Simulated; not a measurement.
# H_i (bond centre, by F) (0) in a 54-atom cell of LiF (Fm-3m)

Wanted: the geometry of H_i (bond centre, by F) at charge 0 in LiF (Fm-3m), and the states that it brings. We take a cell of 54 host atoms with 1 H put in.

Main program and level: unnamed code; plane-wave PAW DFT, PBEsol; relaxation and single points of a defect supercell.

## Step 1: The structure

The cell holds 55 atoms: 27 Li, 27 F and 1 H. Cell: a = 8.499 Å, b = 8.499 Å, c = 8.499 Å, α = 60.0°, β = 60.0°, γ = 60.0°. It derives from LiF (space group Fm-3m). Nearest the centre at fractional (0.417, 0.583, 0.583): H55 at 0.00 Å, F28 at 1.00 Å, Li35 at 1.00 Å, Li29 at 2.24 Å, Li33 at 2.24 Å, Li47 at 2.24 Å, Li51 at 2.24 Å, F16 at 2.24 Å.

Screening for the image-charge correction: ε∞ = 2.09, ε0 = 9.46, from a response run on this crystal (DFPT, PBEsol) at that run's own cell.

The cell's shortest repeat is 8.5 Å.

The run is spin-polarised, with the moment locked to 1 μB.

## Step 2: Relaxation, PBEsol

Each atom starts 0.05 Å or so off its site in a random direction: a symmetric start keeps its symmetry, and would miss off-centre moves and Jahn–Teller distortions. Forces are taken at one point at (¼, ¼, ¼). The electron count is odd, so at least one spin is unpaired; this run locks the moment at 1 μB.

q0_M1.relax/input.yaml reads:

```yaml
crystal:
  lattice:
    - [0.0, 6.00988155, 6.00988155]
    - [6.00988155, 0.0, 6.00988155]
    - [6.00988155, 6.00988155, 0.0]
  atoms:
    - { symbol: Li, position: [0.0, 0.0, 0.0] }
    - { symbol: F, position: [0.16666667, 0.16666667, 0.16666667] }
    - { symbol: Li, position: [0.0, 0.0, 0.33333333] }
    - { symbol: F, position: [0.16666667, 0.16666667, 0.5] }
    - { symbol: Li, position: [0.0, 0.0, 0.66666667] }
    - { symbol: F, position: [0.16666667, 0.16666667, 0.83333333] }
    - { symbol: Li, position: [0.0, 0.33333333, 0.0] }
    - { symbol: F, position: [0.16666667, 0.5, 0.16666667] }
    - { symbol: Li, position: [0.0, 0.33333333, 0.33333333] }
    - { symbol: F, position: [0.16666667, 0.5, 0.5] }
    - { symbol: Li, position: [0.0, 0.33333333, 0.66666667] }
    - { symbol: F, position: [0.16666667, 0.5, 0.83333333] }
    - { symbol: Li, position: [0.0, 0.66666667, 0.0] }
    - { symbol: F, position: [0.16666667, 0.83333333, 0.16666667] }
    - { symbol: Li, position: [0.0, 0.66666667, 0.33333333] }
    - { symbol: F, position: [0.16666667, 0.83333333, 0.5] }
    - { symbol: Li, position: [0.0, 0.66666667, 0.66666667] }
    - { symbol: F, position: [0.16666667, 0.83333333, 0.83333333] }
    - { symbol: Li, position: [0.33333333, 0.0, 0.0] }
    - { symbol: F, position: [0.5, 0.16666667, 0.16666667] }
    - { symbol: Li, position: [0.33333333, 0.0, 0.33333333] }
    - { symbol: F, position: [0.5, 0.16666667, 0.5] }
    - { symbol: Li, position: [0.33333333, 0.0, 0.66666667] }
    - { symbol: F, position: [0.5, 0.16666667, 0.83333333] }
    - { symbol: Li, position: [0.33333333, 0.33333333, 0.0] }
    - { symbol: F, position: [0.5, 0.5, 0.16666667] }
    - { symbol: Li, position: [0.33333333, 0.33333333, 0.33333333] }
    - { symbol: F, position: [0.5, 0.5, 0.5] }
    - { symbol: Li, position: [0.33333333, 0.33333333, 0.66666667] }
    - { symbol: F, position: [0.5, 0.5, 0.83333333] }
    - { symbol: Li, position: [0.33333333, 0.66666667, 0.0] }
    - { symbol: F, position: [0.5, 0.83333333, 0.16666667] }
    - { symbol: Li, position: [0.33333333, 0.66666667, 0.33333333] }
    - { symbol: F, position: [0.5, 0.83333333, 0.5] }
    - { symbol: Li, position: [0.33333333, 0.66666667, 0.66666667] }
    - { symbol: F, position: [0.5, 0.83333333, 0.83333333] }
    - { symbol: Li, position: [0.66666667, 0.0, 0.0] }
    - { symbol: F, position: [0.83333333, 0.16666667, 0.16666667] }
    - { symbol: Li, position: [0.66666667, 0.0, 0.33333333] }
    - { symbol: F, position: [0.83333333, 0.16666667, 0.5] }
    - { symbol: Li, position: [0.66666667, 0.0, 0.66666667] }
    - { symbol: F, position: [0.83333333, 0.16666667, 0.83333333] }
    - { symbol: Li, position: [0.66666667, 0.33333333, 0.0] }
    - { symbol: F, position: [0.83333333, 0.5, 0.16666667] }
    - { symbol: Li, position: [0.66666667, 0.33333333, 0.33333333] }
    - { symbol: F, position: [0.83333333, 0.5, 0.5] }
    - { symbol: Li, position: [0.66666667, 0.33333333, 0.66666667] }
    - { symbol: F, position: [0.83333333, 0.5, 0.83333333] }
    - { symbol: Li, position: [0.66666667, 0.66666667, 0.0] }
    - { symbol: F, position: [0.83333333, 0.83333333, 0.16666667] }
    - { symbol: Li, position: [0.66666667, 0.66666667, 0.33333333] }
    - { symbol: F, position: [0.83333333, 0.83333333, 0.5] }
    - { symbol: Li, position: [0.66666667, 0.66666667, 0.66666667] }
    - { symbol: F, position: [0.83333333, 0.83333333, 0.83333333] }
    - { symbol: H, position: [0.416667, 0.583333, 0.583333] }
  host:
    repeats: [3, 3, 3]
    atoms:
      - { symbol: Li, position: [0.0, 0.0, 0.0] }
      - { symbol: F, position: [0.5, 0.5, 0.5] }
basis:
  ecutwfc: 420
  xc_grid: 2
hamiltonian:
  xc: pbesol
  pseudopotentials: { kind: paw, paw: { folder: soft_1 }, xc_functional: pbe }
kpoints:
  mp_grid: { grid: [1, 1, 1], shift: [0.25, 0.25, 0.25] }
magnetization:
  spin_polarized: true
  initial_magnetization: 1
  spin_locking: { lock_magnetization: hard }
scf:
  occupations: { method: fixed }
  max_iter: 80
output:
  forces: true
  charged_corrections:
    epsilon: 2.09
    static_epsilon: 9.46
    defect_position: [0.416667, 0.583333, 0.583333]
relax:
  f_tol: 0.02
  max_steps: 80
  random_displacement: { amplitude: 0.05, seed: 4066 }
checkpoint:
  write: "../q0_M1.relax.run"
  compress: false
  write_wavefunctions: true
  write_every: 100000
```

On the command line:

```
$ dft run input.yaml --threads 4 --pin off --max-ram 7536MiB --backend cpu --events-out ev --progress --plain --runs-dir out
```

Numbers of over 12 decimals in the logs are rounded to 6 here.

Log:

```text
[... repeated set-up lines and file paths are left out, and long positions are rounded to six places ...]
Engine: dft, aarch64-unknown-linux-gnu
Pseudopotentials: kind: paw
Pseudopotential: Li, paw, valence charge 3, recommended cutoff 420 eV (normal), soft_1/Li.paw
Pseudopotential: F, paw, valence charge 7, recommended cutoff 420 eV (normal), soft_1/F.paw
Pseudopotential: H, paw, valence charge 1, recommended cutoff 420 eV (normal), soft_1/H.paw
Functional definition: PBEsol
  exchange = pbesol_x
  correlation = pbesol_c
Crystal: 55 atoms, lattice volume = 434.138 Å³
Basis set: ecut = 420 eV, 8441 PW (Γ), exchange–correlation on 120×120×120 points (8 copies of the dense FFT grid, shifted against one another)
Bands: 191, of which v1, the nominal top of the filled ones, is band 136 counted from 1 (135 counted from 0)
Symmetry: 1 space group operations
k-points: 1
Non-local potential: Li, projectors of the file, l = 0: 3, l = 1: 2, l = 2: 1
Non-local potential: F, projectors of the file, l = 0: 2, l = 1: 2, l = 2: 1
Non-local potential: H, projectors of the file, l = 0: 2, l = 1: 1
PAW form: soft (Blöchl's): semilocal exchange-correlation on the pseudo side does not see the compensation charge
PAW frozen core: F, regenerated for the run's functional, and the local potential with it (the file was generated under x = pbe(κ = 0.804, μ = 0.219515), c = pbe(β = 0.066725))
PAW one-centre angular grid: Li, 110 points (default); XC on 64 Gauss nodes
PAW one-centre angular grid: F, 110 points (default); XC on 64 Gauss nodes
PAW one-centre angular grid: H, 110 points (default); XC on 64 Gauss nodes
Initial density: superposition of atomic densities (chi_scale 0.1, normalization cell, long waves kept (reshape's long-wave potential 0.07 eV rms))
Starting moments: Σ|m| = 1 μB on 55 of 55 sites
Initial wavefunctions: pseudopotential atomic-orbital guess
Functional: x = pbesol(κ = 0.804, μ = 0.123457), c = pbesol(β = 0.046)
SCF iter   1: F=—  HF=-27181.463730 eV  |F-HF|=—  |Δ(HF+E_count)|=         —  Δρ=3.55e-2 (↑3.46e-2 ↓3.55e-2)  dr2=1.13e1  dr2_m=5.03e-1  M=1.000 μB ∫|m|=1.024 μB  β_m=0.30  ethr=3.10e-3  ⟨swp⟩=4.0  Hψ=1164  notcnv=0  defer=94
preconditioner: auto → Resta (q_TF=auto, 2.522 Å⁻¹)  ε∞=3.2  [insulator: Δε(μ)=1.980 eV  Ē_g=15.186 eV  n_scr=112 (ndim 8)  ℏωp=22.8 eV  f_vac=0.000  ε∞_Penn≈3.2]
spin=Collinear: Resta preconditioning applied to the charge; magnetization (m = ρ↑ − ρ↓) channel mixes plain (no charge-response kernel on spin).
SCF iter   2: F=—  HF=-27181.743711 eV  |F-HF|=—  |Δ(HF+E_count)|=   2.80e-1  Δρ=2.36e-2 (↑2.35e-2 ↓2.36e-2)  dr2=4.92e0  dr2_m=2.48e-1  M=1.000 μB ∫|m|=1.021 μB  β_m=0.56  ethr=3.10e-3  ⟨swp⟩=2.0  Hψ=405  notcnv=0  defer=105
SCF iter   3: F=—  HF=-27183.222936 eV  |F-HF|=—  |Δ(HF+E_count)|=    1.48e0  Δρ=6.54e-3 (↑6.31e-3 ↓6.54e-3)  dr2=4.66e-1  dr2_m=6.68e-3  M=1.000 μB ∫|m|=1.023 μB  β_m=0.61  ethr=1.81e-3  ⟨swp⟩=3.0  Hψ=469  notcnv=0  defer=101
SCF iter   4: F=—  HF=-27183.283292 eV  |F-HF|=—  |Δ(HF+E_count)|=   6.04e-2  Δρ=1.36e-3 (↑1.28e-3 ↓1.36e-3)  dr2=1.54e-2  dr2_m=1.08e-3  M=1.000 μB ∫|m|=1.027 μB  β_m=0.80  ethr=1.72e-4  ⟨swp⟩=2.0  Hψ=565  notcnv=0  defer=107
SCF iter   5: F=—  HF=-27183.301766 eV  |F-HF|=—  |Δ(HF+E_count)|=   1.85e-2  Δρ=6.22e-4 (↑6.22e-4 ↓5.78e-4)  dr2=3.39e-3  dr2_m=1.50e-5  M=1.000 μB ∫|m|=1.027 μB  β_m=0.70  ethr=5.68e-6  ⟨swp⟩=2.5  Hψ=566  notcnv=0  defer=107
SCF iter   6: F=—  HF=-27183.302016 eV  |F-HF|=—  |Δ(HF+E_count)|=   2.51e-4  Δρ=1.24e-4 (↑1.24e-4 ↓1.11e-4)  dr2=1.23e-4  dr2_m=4.11e-6  M=1.000 μB ∫|m|=1.027 μB  β_m=0.79  ethr=1.25e-6  ⟨swp⟩=2.5  Hψ=511  notcnv=0  defer=107
SCF iter   7: F=—  HF=-27183.302143 eV  |F-HF|=—  |Δ(HF+E_count)|=   1.27e-4  Δρ=2.17e-5 (↑2.17e-5 ↓2.12e-5)  dr2=5.20e-6  dr2_m=7.28e-8  M=1.000 μB ∫|m|=1.027 μB  β_m=0.81  ethr=4.55e-8  ⟨swp⟩=2.0  Hψ=514  notcnv=0  defer=107
SCF iter   8: F=-27183.302150 eV  HF=-27183.302150 eV  |F-HF|=2.06e-7  |Δ(HF+E_count)|=   7.11e-6  Δρ=9.19e-6 (↑9.19e-6 ↓8.77e-6)  dr2=8.07e-7  dr2_m=1.51e-8  M=1.000 μB ∫|m|=1.027 μB  ethr=1.92e-9  ⟨swp⟩=3.0  Hψ=794  notcnv=0
SCF 1 converged in 8 iterations: F = -27183.302150 eV  dr2 = 8.07e-7
  greatest PAW one-centre occupation: 1.000 electrons in one spin orbital (limit 2), on the Li atom at site 34 (counted from 0), in its partial waves of l = 0
relax step   1: F+E_penalty+E_count = -27183.30215006 eV  Δ(F+E_penalty+E_count) = +0.000e0 eV  max|allowed force component| = 1.556e1 eV/Å  Δτ_max = 0.0000 Å  (8 SCF iters, dr2 threshold 1.00e-5 eV, accepted)
[... the SCF cycles and remarks between the steps are left out from here to the last step ...]
relax step   2: F+E_penalty+E_count = -27186.22512927 eV  Δ(F+E_penalty+E_count) = -2.923e0 eV  max|allowed force component| = 8.187e0 eV/Å  Δτ_max = 0.1463 Å  (5 SCF iters, dr2 threshold 1.00e-4 eV, accepted)
relax step   3: F+E_penalty+E_count = -27187.97001152 eV  Δ(F+E_penalty+E_count) = -1.745e0 eV  max|allowed force component| = 2.666e0 eV/Å  Δτ_max = 0.1985 Å  (6 SCF iters, dr2 threshold 1.00e-4 eV, accepted)
relax step   4: F+E_penalty+E_count = -27188.44936924 eV  Δ(F+E_penalty+E_count) = -4.794e-1 eV  max|allowed force component| = 1.615e-1 eV/Å  Δτ_max = 0.2000 Å  (6 SCF iters, dr2 threshold 1.00e-4 eV, accepted)
relax step   5: F+E_penalty+E_count = -27188.52557545 eV  Δ(F+E_penalty+E_count) = -7.621e-2 eV  max|allowed force component| = 2.572e-1 eV/Å  Δτ_max = 0.2000 Å  (8 SCF iters, dr2 threshold 1.63e-6 eV, accepted)
relax step   6: F+E_penalty+E_count = -27188.61552797 eV  Δ(F+E_penalty+E_count) = -8.995e-2 eV  max|allowed force component| = 2.964e-1 eV/Å  Δτ_max = 0.1964 Å  (7 SCF iters, dr2 threshold 4.13e-6 eV, accepted)
relax step   7: F+E_penalty+E_count = -27188.70728127 eV  Δ(F+E_penalty+E_count) = -9.175e-2 eV  max|allowed force component| = 2.385e-1 eV/Å  Δτ_max = 0.1954 Å  (6 SCF iters, dr2 threshold 8.79e-5 eV, accepted)
relax step   8: F+E_penalty+E_count = -27188.77959192 eV  Δ(F+E_penalty+E_count) = -7.231e-2 eV  max|allowed force component| = 1.823e-1 eV/Å  Δτ_max = 0.2000 Å  (6 SCF iters, dr2 threshold 3.69e-5 eV, accepted)
relax step   9: F+E_penalty+E_count = -27188.83197807 eV  Δ(F+E_penalty+E_count) = -5.239e-2 eV  max|allowed force component| = 9.233e-2 eV/Å  Δτ_max = 0.2000 Å  (6 SCF iters, dr2 threshold 1.94e-5 eV, accepted)
relax step  10: F+E_penalty+E_count = -27188.84709203 eV  Δ(F+E_penalty+E_count) = -1.511e-2 eV  max|allowed force component| = 1.243e-2 eV/Å  Δτ_max = 0.1285 Å  (7 SCF iters, dr2 threshold 2.19e-6 eV, accepted)
relax step  11: F+E_penalty+E_count = -27188.84709213 eV  Δ(F+E_penalty+E_count) = -9.715e-8 eV  max|allowed force component| = 1.231e-2 eV/Å  Δτ_max = 0.0000 Å  (4 SCF iters, accepted)
relax step  12: F+E_penalty+E_count = -27188.72958265 eV  Δ(F+E_penalty+E_count) = +1.175e-1 eV  max|allowed force component| = 4.803e-1 eV/Å  Δτ_max = 0.1945 Å  (8 SCF iters, rejected (line search))
SCF iter   1: F=—  HF=-27188.757381 eV  |F-HF|=—  |Δ(HF+E_count)|=         —  Δρ=4.82e-3 (↑4.82e-3 ↓3.76e-3)  dr2=4.87e-2  dr2_m=5.04e-2  M=1.000 μB ∫|m|=1.044 μB  β_m=0.30  ethr=1.73e-4  ⟨swp⟩=5.0  Hψ=696  notcnv=0  defer=107
SCF iter   2: F=—  HF=-27188.800004 eV  |F-HF|=—  |Δ(HF+E_count)|=   4.26e-2  Δρ=3.58e-3 (↑3.58e-3 ↓2.45e-3)  dr2=2.16e-2  dr2_m=2.61e-2  M=1.000 μB ∫|m|=1.043 μB  β_m=0.62  ethr=1.80e-5  ⟨swp⟩=2.5  Hψ=566  notcnv=0  defer=107
SCF iter   3: F=—  HF=-27188.846604 eV  |F-HF|=—  |Δ(HF+E_count)|=   4.66e-2  Δρ=6.71e-4 (↑6.71e-4 ↓6.57e-4)  dr2=3.48e-3  dr2_m=4.96e-4  M=1.000 μB ∫|m|=1.042 μB  β_m=0.58  ethr=7.97e-6  ⟨swp⟩=3.0  Hψ=512  notcnv=0  defer=107
SCF iter   4: F=—  HF=-27188.846661 eV  |F-HF|=—  |Δ(HF+E_count)|=   5.65e-5  Δρ=1.28e-4 (↑1.00e-4 ↓1.28e-4)  dr2=8.84e-5  dr2_m=1.58e-5  M=1.000 μB ∫|m|=1.042 μB  β_m=0.73  ethr=1.28e-6  ⟨swp⟩=2.0  Hψ=489  notcnv=0  defer=107
SCF iter   5: F=—  HF=-27188.847277 eV  |F-HF|=—  |Δ(HF+E_count)|=   6.16e-4  Δρ=3.07e-5 (↑2.66e-5 ↓3.07e-5)  dr2=9.27e-6  dr2_m=5.64e-7  M=1.000 μB ∫|m|=1.042 μB  β_m=0.78  ethr=3.26e-8  ⟨swp⟩=2.0  Hψ=516  notcnv=0  defer=94
SCF iter   6: F=—  HF=-27188.847279 eV  |F-HF|=—  |Δ(HF+E_count)|=   2.43e-6  Δρ=1.48e-5 (↑1.48e-5 ↓1.47e-5)  dr2=2.10e-6  dr2_m=4.43e-8  M=1.000 μB ∫|m|=1.042 μB  β_m=0.69  ethr=3.42e-9  ⟨swp⟩=2.5  Hψ=530  notcnv=0  defer=94
SCF iter   7: F=—  HF=-27188.847279 eV  |F-HF|=—  |Δ(HF+E_count)|=   3.07e-7  Δρ=5.44e-6 (↑4.30e-6 ↓5.44e-6)  dr2=2.07e-7  dr2_m=2.66e-8  M=1.000 μB ∫|m|=1.042 μB  β_m=0.82  ethr=7.73e-10  ⟨swp⟩=2.5  Hψ=490  notcnv=0  defer=94
SCF iter   8: F=-27188.847279 eV  HF=-27188.847279 eV  |F-HF|=1.75e-9  |Δ(HF+E_count)|=   1.03e-7  Δρ=1.10e-6 (↑1.07e-6 ↓1.10e-6)  dr2=1.14e-8  dr2_m=8.53e-10  M=1.000 μB ∫|m|=1.042 μB  ethr=3.69e-11  ⟨swp⟩=3.0  Hψ=930  notcnv=0
SCF 13 converged in 8 iterations: F = -27188.847279 eV  dr2 = 1.14e-8
relax step  13: F+E_penalty+E_count = -27188.84727913 eV  Δ(F+E_penalty+E_count) = -1.870e-4 eV  max|allowed force component| = 1.476e-2 eV/Å  Δτ_max = 0.0271 Å  (8 SCF iters, accepted)
NSCF: frozen V_eff on 1 k-points
the band table was solved once a step of the walk had ended and its energy, with any forces and stress, was formed, with the checks that follow a solve (1798 applications of the Hamiltonian). They found nothing against the state; [...]
SCF converged after 8 iterations
Stability checked in part: among states of this total moment the steps that led to this state did not find it unstable. No probe was made; neither looks for a lower state of another moment (fixed_total_moment; see scf.lower_state_search)
Magnetization: 1.0000 μB (136.0000 up, 135.0000 down)
Absolute magnetization: 1.0420 μB (∫|ρ↑−ρ↓|, with the PAW one-centre terms)
Spin contamination: 0.0016 ħ² per cell (⟨S²⟩ above its minimum at these occupations)
Per-site moments (μB) at R_I (Å): [(2.3707706627983585e-6, 0.825122), (4.764166226106839e-8, 0.822768), (-2.895130111627049e-7, 0.824990), [... 52 left out ...]
Free energy (F): -27188.847279 eV
Harris-Foulkes:  -27188.847279 eV  (|F-HF|=1.75e-9)
Internal energy: -27188.847279 eV  (E = F + TS)
E sigma→0 (E₀):  -27188.847279 eV
Fermi energy:    4.771657 (↑ 4.771657, ↓ 1.070227) eV
--- Per-component energies (eV) ---
  E_band       = -3128.989279
  E_kinetic    = 5842.121902
  E_local      = -17484.634621  (includes V_loc(G=0)·N_el)
  E_nonlocal   = 1842.050967
  E_hartree    = 6046.817912
  E_xc         = -2327.833673
  E_vxc        = -3007.480265  (∫ρ·V_xc dr)
  E_paw        = -5965.724197  (= ΣΔE_a)
  E_vpaw       = -2414.711950  (= ΣTr[D̂ρ^β])
  E_aug_tail   = 0.025562  (compensation charges beyond the density's cutoff)
  E_ewald      = -15142.817083
  E_core_change = 1.145952  (= ΣΔE_core)
  E_smearing   = -0.000000  (= −TS)
  E_closure    = -0.000000  (closes the sum)
  Σ components = -27188.847279   (vs F -27188.847279, Δ=0.00e0)
--- Forces (eV/Å), atoms counted from 1 ---
  atom   1  Li     0.00169937    -0.00044842    -0.00028713
  atom   2  F     -0.00136406     0.00124125     0.00204618
  [... 9 atoms left out ...]
  atom  12  F     -0.00012679    -0.00151702     0.00045741
  [... 3 atoms left out ...]
  atom  16  F     -0.00055245     0.00062084    -0.00119976
  [... 11 atoms left out ...]
  atom  28  F      0.00245600    -0.00408579    -0.00347157
  atom  29  Li     0.00190822     0.00051468     0.00520017
  [... 3 atoms left out ...]
  atom  33  Li     0.00265888     0.00456854    -0.00007194
  atom  34  F      0.01165854    -0.01476294     0.01115238
  atom  35  Li    -0.00614190     0.00248334     0.00186050
  [... 11 atoms left out ...]
  atom  47  Li    -0.00087025    -0.00617753     0.00210179
  [... 3 atoms left out ...]
  atom  51  Li    -0.00123509     0.00257409    -0.00540277
  [... 3 atoms left out ...]
  atom  55  H     -0.00521833    -0.00679523    -0.00992847
  max |Σ_I F_I| component: 3.22e-5 eV/Å
--- Band table (eV) ---
  k-point 0 ↑: bands = ["-39.2523", "-39.2390", "-39.2383", "-39.2379", [... 183 left out ...] "18.6601", "18.8811", "18.8854", "19.1451"]
  k-point 0 ↓: bands = ["-39.2401", "-39.2272", "-39.2266", "-39.2261", [... 183 left out ...] "18.7566", "19.0416", "19.0456", "19.2304"]
--- Relaxed structure (13 steps of the walk, 12 accepted, 0 SCFs on fresh bases) ---
  F+E_penalty+E_count = -27188.84727913 eV   max|allowed force component| = 1.476e-2 eV/Å
  atoms:
    - { symbol: Li, position: [-0.002183, -0.000429, 7.316719056501414e-5] }
    - { symbol: F, position: [0.164308, 0.166141, 0.166690] }
    [... 9 atoms left out ...]
    - { symbol: F, position: [0.163718, 0.499915, 0.833786] }
    [... 3 atoms left out ...]
    - { symbol: F, position: [0.163737, 0.833256, 0.500447] }
    [... 11 atoms left out ...]
    - { symbol: F, position: [0.489744, 0.491559, 0.492114] }
    - { symbol: Li, position: [0.330203, 0.331960, 0.665663] }
    [... 3 atoms left out ...]
    - { symbol: Li, position: [0.330246, 0.665123, 0.332487] }
    - { symbol: F, position: [0.490191, 0.856397, 0.492396] }
    - { symbol: Li, position: [0.316484, 0.671101, 0.671646] }
    [... 11 atoms left out ...]
    - { symbol: Li, position: [0.669396, 0.318147, 0.671837] }
    [... 3 atoms left out ...]
    - { symbol: Li, position: [0.669443, 0.671339, 0.318597] }
    [... 3 atoms left out ...]
    - { symbol: H, position: [0.581558, 0.582944, 0.583274] }
```

It took 91 s on 4 threads of Arm Neoverse V1, shared host; peak memory 1.2 GiB; 5.9 min of CPU time.

Relaxation path:

```
step  energy less that of the first step (eV)  largest force component (eV/Å)
   1                                   0.0000                         15.5562
   2                                  -2.9230                          8.1874
   3                                  -4.6679                          2.6660
   4                                  -5.1472                          0.1615
   5                                  -5.2234                          0.2572
   6                                  -5.3134                          0.2964
   7                                  -5.4051                          0.2385
   8                                  -5.4774                          0.1823
   9                                  -5.5298                          0.0923
  10                                  -5.5449                          0.0124
  11                                  -5.5449                          0.0123
  12                                  -5.4274                          0.4803
  13                                  -5.5451                          0.0148
```

Relaxation step 12 was tried and not accepted.

The atoms that moved most (Å, from the sites as typed, ahead of the random displacement, the mean shift of all atoms taken out):

```
atom      dx      dy      dz  length
 H55  -0.001   0.985   0.986   1.393
 F28  -0.097  -0.115  -0.115   0.190
 F30   0.095   0.076  -0.111   0.165
 F34   0.094  -0.111   0.077   0.164
 F46  -0.093   0.077   0.077   0.144
Li35   0.058  -0.077  -0.078   0.124
Li51  -0.059  -0.078   0.042   0.106
Li47  -0.059   0.041  -0.078   0.106
```

The largest force component ends at 0.0148 eV/Å, within the tolerance of 0.02 eV/Å. The energy fell by 5.55 eV, counted from the randomly displaced start.

Neighbours of H55 at the end:

| atom | distance (Å) |
| --- | --- |
| Li53 | 1.836 |
| Li51 | 1.837 |
| Li47 | 1.838 |
| Li35 | 1.840 |
| F46 | 1.896 |
| F34 | 1.898 |
| F30 | 1.899 |
| F28 | 1.904 |

(Continued in part 2 of 2.)

[Logs are printed without paths, hosts, clocks, repeated set-up lines and the standing remarks that a program may print on its own settings, such as how far it seeks lower states.]

[Hosts, paths, dates, database ids (printed as entryN), source tags and the programs' standing remarks are cut or masked in the printed files.]

[A defect's name tells the site on which it was built; relaxed atoms can leave that site.]

[For some hosts the program warned that the k-mesh of the response run may be too coarse for force constants and the static dielectric constant; such warnings are not shown here.]
